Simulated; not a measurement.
# CeIn3: Hubbard U from linear response

Wanted: U for Ce in CeIn3 without fitting to experiment, with its cost and its spread between recipes.

Main program and level: unnamed code; functionals named at each step; plane waves, U on orthogonalised atomic orbitals unless named otherwise, collinear spin, no spin–orbit coupling.

In doubt: a part-filled 4f shell, where there is one, can sit in one of many states, so energies may not be the lowest and differences between runs may mislead; too few empty bands were carried (steps 4, 5), so the values of those runs are not to be relied on.

**1. The structure**

Symmetry: Pm-3m, No. 221, cubic system. Conventional cell: a = 4.691 Å, b = 4.691 Å, c = 4.691 Å, α = 90.00°, β = 90.00°, γ = 90.00°. Nearest to Ce lie 12 In at 3.32 Å. Nearest to In lie 4 Ce at 3.32 Å and 8 In at 3.32 Å. Farther neighbours are not listed.

Open 4f shells have many stationary orbital fillings and no spin–orbit coupling acts here, so energy differences of a few meV can stem from the filling and not from the order.

**2. Choosing the state**

The response depends on the magnetic state, so a state is chosen first, with a typed U.

3 starts were run under PBE with U = 6.12 eV on Ce f, ortho-atomic projectors; the lowest per atom is taken, and its run is shown. Energies are taken at zero occupation width.

input.yaml reads:

```yaml
crystal:
  lattice:
    - [4.69074, 0.0, 0.0]
    - [0.0, 4.69074, 0.0]
    - [0.0, 0.0, 4.69074]
  atoms:
    - { symbol: Ce, position: [0.0, 0.0, 0.0], spin: 1.0 }
    - { symbol: In, position: [0.0, 0.5, 0.5] }
    - { symbol: In, position: [0.5, 0.0, 0.5] }
    - { symbol: In, position: [0.5, 0.5, 0.0] }
magnetization:
  spin_polarized: true
kpoints:
  mp_grid: { grid: [8, 8, 8] }
hamiltonian:
  xc: pbe
  hubbard:
    sites: [{ species: Ce, l: f, u_eff: 6.12 }]
    projectors: ortho-atomic
scf:
  occupations: { method: fermi_dirac, width: 0.1 }
output:
  eigenvalues: true
```

Run with:

```
> dft run input.yaml --threads 4 --pin off --max-ram 8192MiB --backend cpu --events-out ev --progress --plain --runs-dir out
```

Numbers of over 12 decimals in the logs are rounded to 6 here.

The program printed:

```text
band count auto-derived: 36 (N_el = 51.0; filled up to band 26; 32 by the electrons, moments and atoms)
Engine: dft, aarch64-unknown-linux-gnu
Pseudopotentials: kind: paw
Pseudopotential: Ce, paw, valence charge 12, recommended cutoff 420 eV (normal), Ce.paw
Pseudopotential: In, paw, valence charge 13, recommended cutoff 420 eV (normal), In.paw
Functional definition: PBE
  parameter kappa = 0.804
  parameter beta = 0.066725
  exchange = pbe_x(kappa = kappa, mu = beta*pi^2/3)
  correlation = pbe_c(beta = beta)
Crystal: 4 atoms, lattice volume = 103.211 Å³
Basis set: ecut = 420 eV, 2007 PW (Γ)
Bands: 41, of which v1, the nominal top of the filled ones, is band 26 counted from 1 (25 counted from 0)
Symmetry: 48 space group operations
Space group: Pm-3m (ITA 221), of the structure as read, at distance tolerance 4.7e-5 Å
Magnetic group: BNS 221.92 (UNI 1594), of the structure as read, at distance tolerance 4.7e-5 Å
k-points: 35 of 512
Non-local potential: Ce, projectors of the file, l = 0: 3, l = 1: 2, l = 2: 2, l = 3: 3
Non-local potential: In, projectors of the file, l = 0: 2, l = 1: 2, l = 2: 2, l = 3: 2
PAW form: soft (Blöchl's): semilocal exchange-correlation on the pseudo side does not see the compensation charge
PAW one-centre angular grid: Ce, 590 points (default); XC on 64 Gauss nodes
PAW one-centre angular grid: In, 590 points (default); XC on 64 Gauss nodes
Initial density: superposition of atomic densities (chi_scale 0.1, normalization cell, long waves kept (reshape's long-wave potential 0.00 eV rms))
Initial wavefunctions: pseudopotential atomic-orbital guess
[...]
Magnetization: 1.0186 μB (26.0093 up, 24.9907 down)
Absolute magnetization: 1.0831 μB (∫|ρ↑−ρ↓|, with the PAW one-centre terms)
Spin contamination: 0.0749 ħ² per cell (⟨S²⟩ above its minimum at these occupations)
Per-site moments (μB) at R_I (Å): [(0.998902, 1.368202), (-0.000812642, 1.368202), (-0.00731617, 1.368202), (-0.000812642, 1.368202)]
Free energy (F): -23370.274056 eV
Harris-Foulkes:  -23370.274056 eV  (|F-HF|=1.00e-8)
Internal energy: -23370.219370 eV  (E = F + TS)
E sigma→0 (E₀):  -23370.246713 eV
Entropy (-TS):   -0.054687 eV (-13.672 meV/atom)
Fermi energy:    12.075576 eV
--- Per-component energies (eV) ---
  E_band       = -33.696356
  E_kinetic    = 1098.187669
  E_local      = -3504.260742  (includes V_loc(G=0)·N_el)
  E_nonlocal   = 1058.709461
  E_hartree    = 1366.068963
  E_xc         = -871.366766
  E_vxc        = -548.432851  (∫ρ·V_xc dr)
  E_hubbard    = 0.170511  (on-site DFT+U / exact-exchange correction)
  E_vhub       = -2.811831  (the Hubbard potential's part of the band-sum identity)
  E_paw        = -17939.121694  (= ΣΔE_a)
  E_vpaw       = -867.229352  (= ΣTr[D̂ρ^β])
  E_aug_tail   = 0.000077  (compensation charges beyond the density's cutoff)
  E_ewald      = -4578.606847
  E_smearing   = -0.054687  (= −TS)
  E_closure    = -0.000000  (closes the sum)
  Σ components = -23370.274056   (vs F -23370.274056, Δ=0.00e0)
--- Band table (eV; the first three rows and the last of 150) ---
  k-point 0 ↑: bands = [... 22 lower, 9.0200, 10.9210, 10.9210, 10.9230, 14.0682, 14.0682, 14.1301, 14.6565, ... 11 higher]
  k-point 1 ↑: bands = [... 22 lower, 9.1129, 10.8821, 10.8834, 11.3088, 13.7742, 13.8714, 13.8735, 14.0783, ... 11 higher]
  k-point 2 ↑: bands = [... 22 lower, 9.4012, 10.7524, 10.7608, 12.0771, 12.6577, 13.5471, 13.7156, 14.1031, ... 11 higher]
  k-point 74 ↓: bands = [... 22 lower, 8.5812, 10.5766, 10.5766, 10.5798, 15.2687, 15.4899, 15.5567, 15.7774, ... 11 higher]
Occupation matrices written to <dir>
[key lines of the parts left out:]
SCF converged after 13 iterations (7 of them in the search for the orbital order of the open f shells)
```

Elapsed: 25 s, on 4 threads of Arm Neoverse V1, shared host; peak memory 0.77 GiB; 93 s of CPU time.

Reading the cycles: dr2 is the Hartree energy of the density residual (eV), the measure of convergence; HF is the Harris–Foulkes estimate of the energy, which meets the free energy F at convergence.

| start | atoms | final state | energy (meV an atom) |
| --- | --- | --- | --- |
| parallel + | 4 | ferromagnetic | 0.0 |
| compensated q=(1/2,1/2,1/2) +− | 8 | antiferromagnetic | 2.0 |
| compensated q=(0,1/2,1/2) +− | 8 | antiferromagnetic | 1.3 |

Spin moment in the sphere by atom:

| atom | spin moment in the sphere (μB) |
| --- | --- |
| Ce1 | 0.999 |
| In2 | -0.001 |
| In3 | -0.007 |
| In4 | -0.001 |

Spin density of the compensated q=(1/2,1/2,1/2) +− start:

Spin density in the ac plane at fractional y = 0.000, with atoms of Ce and In within 0.2 Å of it.

Values in units of 1e-1 e/Å³, 10 rows by 16 columns, each cell a mean:
```
 9.2  4.1  0.6  0.0  0.0  0.0 -0.2 -3.2 -9.0 -4.2 -0.7  0.0  0.0  0.0  0.1  3.0
 0.9  0.5  0.7  0.2  0.0  0.0  0.0 -0.4 -0.9 -0.5 -0.7 -0.2  0.0  0.0  0.0  0.4
 0.1  0.0  0.0  0.1  0.0  0.0  0.0  0.0 -0.1  0.0  0.0 -0.1  0.0  0.0  0.0  0.0
 0.0  0.0  0.0  0.0  0.0  0.0  0.0  0.0  0.0  0.0  0.0  0.0  0.0  0.0  0.0  0.0
 0.0  0.0  0.0  0.0  0.0  0.0  0.0  0.0  0.0  0.0  0.0  0.0  0.0  0.0  0.0  0.0
 0.0  0.0  0.0  0.0  0.0  0.0  0.0  0.0  0.0  0.0  0.0  0.0  0.0  0.0  0.0  0.0
 0.0  0.0  0.0  0.0  0.0  0.0  0.0  0.0  0.0  0.0  0.0  0.0  0.0  0.0  0.0  0.0
 0.1  0.0  0.0  0.0 -0.1 -0.1  0.1 -0.1 -0.1  0.0  0.0  0.0  0.1  0.1 -0.1  0.1
 1.4  0.1  0.0  0.0 -0.1 -0.6 -1.5 -2.1 -1.4 -0.2  0.0  0.0  0.1  0.6  1.5  2.1
 8.9  0.8  0.0  0.0  0.0 -0.1 -1.7 -9.5 -8.8 -0.9  0.0  0.0  0.0  0.1  1.6  9.6
```
Columns run along a (9.4 Å), rows up along c (6.6 Å). Atoms in or near the plane, at fractional coordinates: Ce at (0.00, 0.00), Ce at (0.50, 0.00), In at (0.00, 0.50), In at (0.50, 0.50).

**3. PBE**

A run without U, to see what the plain functional makes of this start.

input.yaml, the sections that differ from step 2:

```yaml
crystal:
  lattice:
    - [4.69074, 0.0, 0.0]
    - [0.0, 4.69074, 0.0]
    - [0.0, 0.0, 4.69074]
  atoms:
    - { symbol: Ce, position: [0.0, 0.0, 0.0], spin: 1.1 }
    - { symbol: In, position: [0.0, 0.5, 0.5] }
    - { symbol: In, position: [0.5, 0.0, 0.5] }
    - { symbol: In, position: [0.5, 0.5, 0.0] }
kpoints:
  mp_grid: { grid: [9, 9, 9] }
hamiltonian:
  xc: pbe
# magnetization, scf, output: as in step 2
```

The program printed:

```text
[...]
Crystal: 4 atoms, lattice volume = 103.211 Å³
Basis set: ecut = 420 eV, 2007 PW (Γ)
Bands: 36, of which v1, the nominal top of the filled ones, is band 26 counted from 1 (25 counted from 0)
Symmetry: 48 space group operations
[...]
k-points: 35 of 729
[...]
Starting moments: Σ|m| = 1.1 μB on 1 of 4 sites
[...]
SCF iter   1: F=—  HF=-23372.414616 eV  |F-HF|=—  |Δ(HF+E_count)|=         —  Δρ=5.26e-2 (↑5.05e-2 ↓5.26e-2)  dr2=5.21e0  dr2_m=2.89e-1  M=0.408 μB ∫|m|=0.414 μB  β_m=0.30  ethr=3.10e-3  ⟨swp⟩=6.0  Hψ=9768  notcnv=0
[...]
SCF iter  12: F=-23370.912665 eV  HF=-23370.912665 eV  |F-HF|=5.85e-9  |Δ(HF+E_count)|=   2.32e-9  Δρ=2.14e-6 (↑2.14e-6 ↓1.67e-7)  dr2=6.08e-9  dr2_m=1.05e-9  M=0.846 μB ∫|m|=0.852 μB  ethr=7.40e-12  ⟨swp⟩=1.0  Hψ=6739  notcnv=0
SCF 1 converged in 12 iterations: F = -23370.912665 eV  dr2 = 6.08e-9
[...]
the search or the solves at the SCF's close seem to have found levels that the self-consistency loop had missed (the run counts 2). By its estimate they hold under 1e-12 electrons; where the run keeps them, the occupations were computed again with them
SCF converged after 12 iterations
Magnetization: 0.8457 μB (25.9228 up, 25.0772 down)
Absolute magnetization: 0.8521 μB (∫|ρ↑−ρ↓|, with the PAW one-centre terms)
[...]
Per-site moments (μB) at R_I (Å): [(0.736817, 1.368202), (0.012803, 1.368202), (0.012803, 1.368202), (0.012803, 1.368202)]
Free energy (F): -23370.912665 eV
[...]
Internal energy: -23370.696994 eV  (E = F + TS)
E sigma→0 (E₀):  -23370.804830 eV
Entropy (-TS):   -0.215672 eV (-53.918 meV/atom)
Fermi energy:    11.919186 eV
[...]
--- Band table (eV; the first three rows and the last of 70) ---
  k-point 0 ↑: bands = [... 22 lower, 10.7712, 10.7712, 10.7712, 11.9728, 11.9728, 11.9728, 12.4234, 12.6213, ... 6 higher]
  k-point 1 ↑: bands = [... 22 lower, 10.7570, 10.7570, 11.0729, 11.9420, 11.9680, 11.9680, 12.4223, 12.5796, ... 6 higher]
  k-point 2 ↑: bands = [... 22 lower, 10.6994, 10.6994, 11.6201, 11.8130, 11.9627, 11.9627, 12.4196, 12.4834, ... 6 higher]
  k-point 34 ↓: bands = [... 22 lower, 8.8875, 10.4640, 10.5901, 10.5901, 12.7150, 12.7150, 12.7176, 12.7781, ... 6 higher]
```

Wall time 8.4 s (4 threads); peak memory 0.56 GiB.

Read from the output:

* magnetization: 0.846 μB
* final state: ferromagnetic
* largest moment: 0.737 μB

**4. PBE, one cell**

The cheapest recipe shifts the site in the one cell.

Changes to input.yaml since step 3:

```diff
@@ -13,5 +13,8 @@
 kpoints:
-  mp_grid: { grid: [9, 9, 9] }
+  mp_grid: { grid: [6, 6, 6] }
 hamiltonian:
   xc: pbe
+  hubbard:
+    sites: [{ species: Ce, l: f, u_eff: linear-response }]
+    projectors: ortho-atomic
 scf:
```

The program printed:

```text
[...]
davidson cushion auto → on  (block headroom 5 < Hubbard manifold empty extent 7; pin scf.eigensolver.cushion to override)
LR-U cycle 1: input U_eff = [0.000] eV
Crystal: 4 atoms, lattice volume = 103.211 Å³
Basis set: ecut = 420 eV, 2007 PW (Γ)
Bands: 32, of which v1, the nominal top of the filled ones, is band 26 counted from 1 (25 counted from 0)
Symmetry: 48 space group operations
[...]
k-points: 20 of 216
[...]
Starting moments: Σ|m| = 1.1 μB on 1 of 4 sites
[...]
iter 1 solved again at ethr=2.22e-2 eV; its pass at ethr=1.00e-1 eV (dr2=1.13e1 eV) is discarded
[...]
SCF iter  15: F=—  HF=-23370.923376 eV  |F-HF|=—  |Δ(HF+E_count)|=   2.03e-2  Δρ=3.46e-3 (↑3.46e-3 ↓3.27e-3)  dr2=3.01e-2  dr2_m=5.24e-3  M=0.730 μB ∫|m|=0.749 μB  β_m=0.30  ethr=1.51e-4  ⟨swp⟩=2.8  Hψ=2979  notcnv=0
[...]
spin-set hold released at iteration 15 (site moments' squared step at or under half its running peak, from the soft ceiling on): the magnetisation degrees of freedom join the quasi-Newton model from the next iteration; the mixer history was flushed
SCF iter  16: F=—  HF=-23370.928609 eV  |F-HF|=—  |Δ(HF+E_count)|=   5.23e-3  Δρ=7.03e-3 (↑7.03e-3 ↓1.79e-3)  dr2=3.89e-2  dr2_m=1.71e-2  M=0.833 μB ∫|m|=0.852 μB  β_m=0.24  ethr=5.90e-5  ⟨swp⟩=4.2  Hψ=3371  notcnv=0
[...]
SCF iter  28: F=-23370.931504 eV  HF=-23370.931504 eV  |F-HF|=3.64e-12  |Δ(HF+E_count)|=  2.55e-11  Δρ=7.13e-8 (↑7.13e-8 ↓1.79e-8)  dr2=5.62e-12  dr2_m=1.16e-12  M=0.799 μB ∫|m|=0.817 μB  ethr=1.00e-12  ⟨swp⟩=2.0  Hψ=2816  notcnv=0
the highest band holds 1.165e-2 of 1 at k-index 19 (spin ↑), k = (-0.5000, -0.5000, -0.5000), over the threshold 1e-3 (by scf.eigensolver.empty_state_threshold) — raise scf.n_extra_bands (try 37 bands in all)
SCF 1 converged in 28 iterations: F = -23370.931504 eV  dr2 = 5.62e-12
[...]
Starting moments: Σ|m| = 1.1 μB on 1 of 4 sites; this step starts from the density that it was given
[...]
eigensolver tolerance schedule: the retry pair's looser diagonalisation over-reported the residual by 0.10 of it (diagonalisation noise at 0.11 of the residual, at the tolerance the schedule requests for it); recorded, not acted on — ethr = c·dr2/N_el stays at c = 1.0e-1
[...]
SCF 2 converged in 10 iterations: F = -23370.917686 eV  dr2 = 5.56e-13
[...]
LR-U cycle 1: largest |computed − input| of the U and V asked for = 4.9995 eV
LR-U result after 1 cycle(s), on one cell, whose images are shifted too, at d_alpha = 0.0125 eV:
  orbit [0]: n₀ = 1.1065, χ₀ = -1.1139 eV⁻¹, χ = -0.1696 eV⁻¹, U = 5.000 eV (written back: yes)
Signs of the perturbation — each orbit's converged response is one sign's alone; on orbit [0], the minus sign is not solved: the plus sign's trace and free energy read its response alike
[...]
SCF 3 converged in 39 iterations: F = -23369.044731 eV  dr2 = 2.55e-10
[...]
Symmetry: 16 space group operations
k-points: 40 of 216
[...]
SCF 4 converged in 8 iterations: F = -23370.326944 eV  dr2 = 2.79e-9
[...]
Symmetry: 12 space group operations
k-points: 32 of 216
[...]
SCF 5 converged in 8 iterations: F = -23370.088056 eV  dr2 = 4.03e-9
[...]
SCF 6 converged in 19 iterations: F = -23370.302591 eV  dr2 = 2.04e-15
[...]
SCF 7 converged in 2 iterations: F = -23370.326944 eV  dr2 = 1.31e-9
Symmetry: 4 space group operations
k-points: 80 of 216
[...]
SCF 8 converged in 3 iterations: F = -23370.326943 eV  dr2 = 6.02e-8
an SCF along what the orbitals of the run's state read of its open shells (or to have them read: on a GPU, or by another smearing), with 44 of the crystal's symmetry operations given up (80 k-points in place of 20), reached no lower state that the run goes on to. This is no proof of a minimum
SCF converged after 2 iterations
Magnetization: 1.0063 μB (26.0031 up, 24.9969 down)
Absolute magnetization: 1.0830 μB (∫|ρ↑−ρ↓|, with the PAW one-centre terms)
[...]
Per-site moments (μB) at R_I (Å): [(0.993945, 1.368202), (-0.00272578, 1.368202), (-0.00871475, 1.368202), (-0.00272578, 1.368202)]
Free energy (F): -23370.326944 eV
[...]
Internal energy: -23370.273773 eV  (E = F + TS)
E sigma→0 (E₀):  -23370.300358 eV
Entropy (-TS):   -0.053170 eV (-13.293 meV/atom)
Fermi energy:    12.014461 eV
[...]
--- Band table (eV; the first three rows and the last of 80) ---
  k-point 0 ↑: bands = [... 22 lower, 9.4510, 10.9103, 10.9103, 10.9120, 14.0729, 14.0729, 14.1352, 14.2651, ... 2 higher]
  k-point 1 ↑: bands = [... 22 lower, 9.4656, 10.8409, 10.8444, 11.5293, 13.3742, 13.5958, 13.7851, 14.0901, ... 2 higher]
  k-point 2 ↑: bands = [... 22 lower, 9.6966, 10.6391, 10.6523, 11.8860, 12.6986, 13.4981, 13.7376, 14.1260, ... 2 higher]
  k-point 39 ↓: bands = [... 22 lower, 8.5682, 10.5755, 10.5755, 10.5816, 15.2405, 15.2405, 15.2761, 15.3284, ... 2 higher]
Occupation matrices written to <dir>
```

It took 2.3 min on 4 threads; peak memory 1.4 GiB; 8.7 min of CPU time.

Site by site:

| site | electrons | χ₀ (1/eV) | χ (1/eV) | U (eV) |
| --- | --- | --- | --- | --- |
| Ce1 | 1.106 | -1.114 | -0.1696 | 5.00 |

For Ce1 the on-site elements alone give 1/χ₀ − 1/χ = 5.00 eV, the inverses of the full matrices 5.00 eV, and the program reports 5.00 eV. The state, moments and gap printed next belong to the closing SCF at this U.

This step gave:

| Property | Result |
| --- | --- |
| magnetization | 1.006 μB |
| final state | ferromagnetic |
| largest moment | 0.994 μB |

U on Ce is 5.00 eV. All images of the site are shifted together here, so the value is not converged.

The run warns that the state on which the response was measured is in doubt.

**5. PBE, q-mesh 2×2×2**

A mesh of wavevectors stands for a supercell in which the shifted site is farther from its images.

Changes to input.yaml since step 4:

```diff
@@ -19,2 +19,3 @@
     projectors: ortho-atomic
+    lr: { qmesh: [2, 2, 2] }
 scf:
```

The program printed:

```text
[...]
LR-U cycle 1: input U_eff = [0.000] eV
Crystal: 4 atoms, lattice volume = 103.211 Å³
Basis set: ecut = 420 eV, 2007 PW (Γ)
Bands: 32, of which v1, the nominal top of the filled ones, is band 26 counted from 1 (25 counted from 0)
Symmetry: 48 space group operations
[...]
k-points: 20 of 216
[...]
Starting moments: Σ|m| = 1.1 μB on 1 of 4 sites
[...]
SCF iter  28: F=-23370.931504 eV  HF=-23370.931504 eV  |F-HF|=3.64e-12  |Δ(HF+E_count)|=  2.55e-11  Δρ=7.13e-8 (↑7.13e-8 ↓1.79e-8)  dr2=5.62e-12  dr2_m=1.16e-12  M=0.799 μB ∫|m|=0.817 μB  ethr=1.00e-12  ⟨swp⟩=2.0  Hψ=2816  notcnv=0
[...]
SCF 1 converged in 28 iterations: F = -23370.931504 eV  dr2 = 5.62e-12
[...]
LR-U reference ψ shed before the perturbed-orbit SCFs — 0.04 GiB of wavefunction and exchange-operator storage released
NSCF: frozen V_eff on 20 k-points
[...]
DFPT response loops at q = (0, 0, -0.5) (fractional): preconditioner auto → Kerker (q_TF=auto, 2.426 Å⁻¹) (partly filled bands, converged f_vac=0.001); β = 1.00, the filter's whole step (`scf.mixing.beta` (0.30) is not read by the response loops under this deck's `scf.mixing.preconditioner`; to damp them name `kerker` or `kerker_dos`, under which they read `scf.mixing.beta`, and type it under 1.00, their step now; both keys bind the ground state too); Broyden in place of MSR1
[...]
LR-U cycle 1: largest |computed − input| of the U and V asked for = 5.2957 eV
LR-U result after 1 cycle(s), on the 2×2×2 q mesh at shift [0, 0, 0]:
[...]
SCF 3 converged in 8 iterations: F = -23370.316752 eV  dr2 = 8.11e-10
[...]
Symmetry: 12 space group operations
k-points: 32 of 216
[...]
SCF 4 converged in 8 iterations: F = -23370.076489 eV  dr2 = 7.39e-9
[...]
SCF 5 converged in 8 iterations: F = -23370.293620 eV  dr2 = 2.34e-9
[...]
SCF 6 converged in 2 iterations: F = -23370.316752 eV  dr2 = 4.50e-10
Symmetry: 4 space group operations
k-points: 80 of 216
[...]
SCF 7 converged in 3 iterations: F = -23370.316752 eV  dr2 = 4.24e-8
[...]
SCF converged after 2 iterations
Magnetization: 1.0068 μB (26.0034 up, 24.9966 down)
Absolute magnetization: 1.0836 μB (∫|ρ↑−ρ↓|, with the PAW one-centre terms)
[...]
Per-site moments (μB) at R_I (Å): [(0.995099, 1.368202), (-0.00286107, 1.368202), (-0.00864777, 1.368202), (-0.00286107, 1.368202)]
Free energy (F): -23370.316752 eV
[...]
Internal energy: -23370.263715 eV  (E = F + TS)
E sigma→0 (E₀):  -23370.290234 eV
Entropy (-TS):   -0.053037 eV (-13.259 meV/atom)
Fermi energy:    12.017305 eV
[...]
--- Band table (eV; the first three rows and the last of 80) ---
  k-point 0 ↑: bands = [... 22 lower, 9.3028, 10.9133, 10.9133, 10.9151, 14.0726, 14.0726, 14.1348, 14.3743, ... 2 higher]
  k-point 1 ↑: bands = [... 22 lower, 9.3175, 10.8431, 10.8465, 11.5325, 13.4043, 13.6179, 13.7883, 14.0899, ... 2 higher]
  k-point 2 ↑: bands = [... 22 lower, 9.6984, 10.6395, 10.6529, 11.8934, 12.7033, 13.5227, 13.7489, 14.1257, ... 2 higher]
  k-point 39 ↓: bands = [... 22 lower, 8.5697, 10.5758, 10.5758, 10.5815, 15.2752, 15.3825, 15.3825, 15.4741, ... 2 higher]
Occupation matrices written to <dir>
```

It took 3 min on 4 threads; peak memory 1.4 GiB.

Site by site:

| site | electrons | χ₀ (1/eV) | χ (1/eV) | U (eV) |
| --- | --- | --- | --- | --- |
| Ce1 | 1.106 | -3.994 | -0.1800 | 5.30 |

For Ce1 the on-site elements alone give 1/χ₀ − 1/χ = 5.31 eV, the inverses of the full matrices 5.25 eV, and the program reports 5.30 eV, after an interpolation towards a dense mesh that it makes on unshifted meshes and on single cells of several shells. The state, moments and gap printed next belong to the closing SCF at this U.

Numbers from this step:

* magnetization: 1.007 μB
* final state: ferromagnetic
* largest moment: 0.995 μB

U on Ce is 5.30 eV here against 5.00 eV (+6 %) in the run that differs in the way the response is sampled alone (PBE, one cell), at 1.3 times its CPU time. Only one of the two values carries the program's interpolation, which is part of the difference.

The run warns that the state on which the response was measured is in doubt.

[end of part 1 of 2]

[Logs and program files are shortened in this print: banners, set-up blocks, solver, clock and traceback lines can be left out without a mark of their own.]

[Logs are printed without paths, hosts, clocks, repeated set-up lines and the standing remarks that a program may print on its own settings, such as how far it seeks lower states.]

[Hosts, paths, dates, database ids (printed as entryN), source tags and the programs' standing remarks are cut or masked in the printed files.]

[Where a cell is said to come from a database of computed structures, the database is the Materials Project.]
